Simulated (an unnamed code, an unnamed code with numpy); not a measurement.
# AlN: band edges against volume, part 3 of 3

How do the gap and the masses of AlN follow its volume? The cell was relaxed beforehand at this level; its volume lies 2.4 % under that of the starting entry.

unnamed code; DFT r2SCAN, scalar-relativistic, plane waves, PAW; PAW set soft_1.

So far, gap on the ground-state mesh (eV): step 2 (tight relaxation) 5.52; step 12 (band edges, V/V0 = 1.04) 5.13; step 14 (band edges, V/V0 = 0.94) 5.88; step 16 (band edges, V/V0 = 1.06) 4.95; step 18 (band edges, V/V0 = 0.91) 5.82.

## 19. Cell, V/V0 = 0.88

The cell differs from the one that the last finished run ended in (a 2.766 → 2.735 Å, b 2.766 → 2.735 Å, c 2.766 → 2.735 Å).

Input file input.yaml:

```yaml
crystal:
  lattice:
    - [0.0, 1.9340934068, 1.9340934068]
    - [1.9340934068, 0.0, 1.9340934068]
    - [1.9340934068, 1.9340934068, 0.0]
  atoms:
    - { symbol: Al, position: [0.5, 0.5, 0.5] }
    - { symbol: "N", position: [0.0, 0.0, 0.0] }
kpoints:
  mp_grid: { grid: [8, 8, 8] }
hamiltonian:
  xc: r2scan
  pseudopotentials: { kind: paw, paw: { folder: soft_1 } }
scf:
  occupations: { method: gaussian, width: 0.02 }
output:
  forces: true
  stress: true
  eigenvalues: true
basis:
  ecutwfc: 600.0
```

On the command line:

```
$ dft run input.yaml --threads 4 --pin off --max-ram 9216MiB --backend cpu --events-out ev --progress --plain --runs-dir out
```

Numbers of over 12 decimals in the logs are rounded to 6 here.

The log of the run:

```text
[...]
Crystal: 2 atoms, lattice volume = 14.470 Å³
Basis set: ecut = 600 eV, 531 PW (Γ), exchange–correlation on 96×96×96 points (64 copies of the dense FFT grid, shifted against one another)
Bands: 8, of which v1, the nominal top of the filled ones, is band 4 counted from 1 (3 counted from 0)
Symmetry: 48 space group operations
[...]
k-points: 29 of 512
[...]
Free energy (F): -927.906392 eV
[...]
Internal energy: -927.906392 eV  (E = F + TS)
E sigma→0 (E₀):  -927.906392 eV
Fermi energy:    15.892536 eV
[...]
--- Stress (GPa, compression-positive) ---
       45.196855       0.000000      -0.000000
       -0.000000      45.196855      -0.000000
       -0.000000      -0.000000      45.196855
  P = ⅓ Tr σ = 45.1969 GPa (451.969 kbar)
--- Band table (eV; the first three rows and the last of 29) ---
[...]
[key lines of the parts left out:]
SCF converged after 7 iterations
```

Elapsed: 0.57 s, on 4 threads of Arm Neoverse V1, shared host; peak memory 0.31 GiB; 1.6 s of CPU time.

A gap read on the k-mesh alone can miss the band edges.

The pressure is 45.20 GPa.

## 20. Band edges, V/V0 = 0.88

input.yaml, the sections that differ from step 19:

```yaml
scf:
  occupations: { method: gaussian, width: 0.01 }
  n_extra_bands: 8
output:
  eigenvalues: true
  eigenstates:
    kpoints:
      - [0.0, 0.5, 0.5]
      - [0.0, 0.502462564, 0.502462564]
      - [0.002462564, 0.5, 0.502462564]
      - [0.002462564, 0.502462564, 0.5]
      - [0.001741296, 0.501741296, 0.503482592]
      - [-0.001741296, 0.501741296, 0.5]
      - [0.001741296, 0.503482592, 0.501741296]
      - [-0.001741296, 0.5, 0.501741296]
      [... 98 more points cut here ...]
checkpoint:
  read: start.run
  write: ck
  compress: false
  write_wavefunctions: false
  write_every: 100000
# crystal, kpoints, hamiltonian, basis: as in step 19
```

The log of the run:

```text
[...]
Crystal: 2 atoms, lattice volume = 14.470 Å³
Basis set: ecut = 600 eV, 531 PW (Γ), exchange–correlation on 96×96×96 points (64 copies of the dense FFT grid, shifted against one another)
Bands: 12, of which v1, the nominal top of the filled ones, is band 4 counted from 1 (3 counted from 0)
Symmetry: 48 space group operations
[...]
k-points: 29 of 512
[...]
Fermi energy:    15.892540 eV
[...]
--- Band table (eV; the first three rows and the last of 29) ---
  k-point 0: bands = [-6.6451, 13.0187, 13.0187, 13.0187, 21.5938, 26.3575, 26.3575, 26.3575, ... 4 higher]
  k-point 1: bands = [-6.2788, 11.4333, 12.7715, 12.7715, 22.3046, 25.3996, 26.9311, 26.9311, ... 4 higher]
  k-point 2: bands = [-5.2343, 8.2409, 12.2384, 12.2384, 21.8961, 26.5282, 27.2151, 27.2151, ... 4 higher]
  k-point 28: bands = [-1.5213, 6.4326, 6.4326, 8.6888, 23.6159, 25.4355, 25.4355, 28.1057, ... 4 higher]
[key lines of the parts left out:]
SCF converged after 2 iterations
Free energy (F): -927.906392 eV
```

Wall time 0.85 s (4 threads); peak memory 0.28 GiB; 2.6 s of CPU time.

Principal masses from central differences at 0.008 and 0.03 1/Å; none where several bands meet, where no mass tensor could be fitted or where the gap at the point is too small for a parabola. Band extrema:

```tsv
band	point	k1	k2	k3	valleys in the zone	degeneracy	E - E_VBM (eV)	direct gap there (eV)	m1 (m_e)	m2 (m_e)	m3 (m_e)	DOS mass of one valley (m_e)	conductivity mass (m_e)	non-parabolicity (1/eV)
conduction	X	0	0.5	0.5	3	1	5.748	9.005	0.238	0.238	1.01	0.386	0.32	-
valence	Γ	0	0	0	1	3	0	8.575	-	-	-	-	-	-
```

The gap is 5.748 eV, +223 meV against the first member of the series.

## 21. The series

This step: DFT r2SCAN, scalar-relativistic, plane waves, PAW; PAW set soft_1 (unnamed code with numpy post-processing).

Volume imposed; symmetry fixes shape and sites; hole masses are thermal values and scatter by a few per cent. Series, by row:

```tsv
V/V0	strain of the first free axis	strain of the second free axis	pressure (GPa)	volume (Å³/atom)	gap (eV)	VBM	CBM	electron conductivity mass (m_e)	hole conductivity mass (m_e)
0.88	-	-	45.2	7.235	5.748	Γ	X	0.32	1
0.91	-	-	31.25	7.482	5.819	Γ	X	0.316	1.01
0.94	-	-	19.25	7.728	5.883	Γ	X	0.331	1.02
0.96	-	-	12.19	7.893	5.922	Γ	X	0.336	1.03
0.98	-	-	5.79	8.057	5.732	Γ	X	0.397	1.03
1	-	-	-0.01	8.221	5.524	Γ	X	0.403	1.03
1.02	-	-	-5.26	8.386	5.324	Γ	X	0.388	1.03
1.04	-	-	-10.03	8.55	5.132	Γ	X	0.384	1.03
1.06	-	-	-14.34	8.715	4.946	Γ	X	0.38	1.03
```

## 22. Results

```json
{
 "V/V0 = 0.88": "gap 5.748 eV, electron conductivity mass 0.32 mₑ, pressure 45.2 GPa",
 "V/V0 = 0.91": "gap 5.819 eV, electron conductivity mass 0.316 mₑ, pressure 31.2 GPa",
 "V/V0 = 0.94": "gap 5.883 eV, electron conductivity mass 0.331 mₑ, pressure 19.2 GPa",
 "V/V0 = 0.96": "gap 5.922 eV, electron conductivity mass 0.336 mₑ, pressure 12.2 GPa",
 "V/V0 = 0.98": "gap 5.732 eV, electron conductivity mass 0.397 mₑ, pressure 5.8 GPa",
 "V/V0 = 1": "gap 5.524 eV, electron conductivity mass 0.403 mₑ, pressure 0.0 GPa",
 "V/V0 = 1.02": "gap 5.324 eV, electron conductivity mass 0.388 mₑ, pressure -5.3 GPa",
 "V/V0 = 1.04": "gap 5.132 eV, electron conductivity mass 0.384 mₑ, pressure -10.0 GPa",
 "V/V0 = 1.06": "gap 4.946 eV, electron conductivity mass 0.38 mₑ, pressure -14.3 GPa"
}
```

What this shows: A parabola through the 5 volumes nearest rest with the conduction minimum at X gives dE_g/dlnV = -9.94 eV at V/V0 = 1, and the pressures give a bulk modulus of 277 GPa there, so the gap moves by 36 meV/GPa. The structure type is kept, and no dislocations or phase changes relieve the strain. Masses in the series are curvatures where the edge is a single band and thermal averages where it is degenerate or crowded, so they are not all alike in kind. Semilocal functionals usually give gaps that are too small, and light masses that are too light along with them. Without spin–orbit coupling the valence top is threefold; the coupling would split off one band and change the heavy-hole masses. The PAW files were made for PBE, whichever functional acts on the valence electrons.

[Launcher and loader lines and one remark on files are left out of these logs.]

[Logs are printed without paths, hosts, clocks, repeated set-up lines and the standing remarks that a program may print on its own settings, such as how far it seeks lower states.]

[Hosts, paths, dates, database ids (printed as entryN), source tags and the programs' standing remarks are cut or masked in the printed files.]
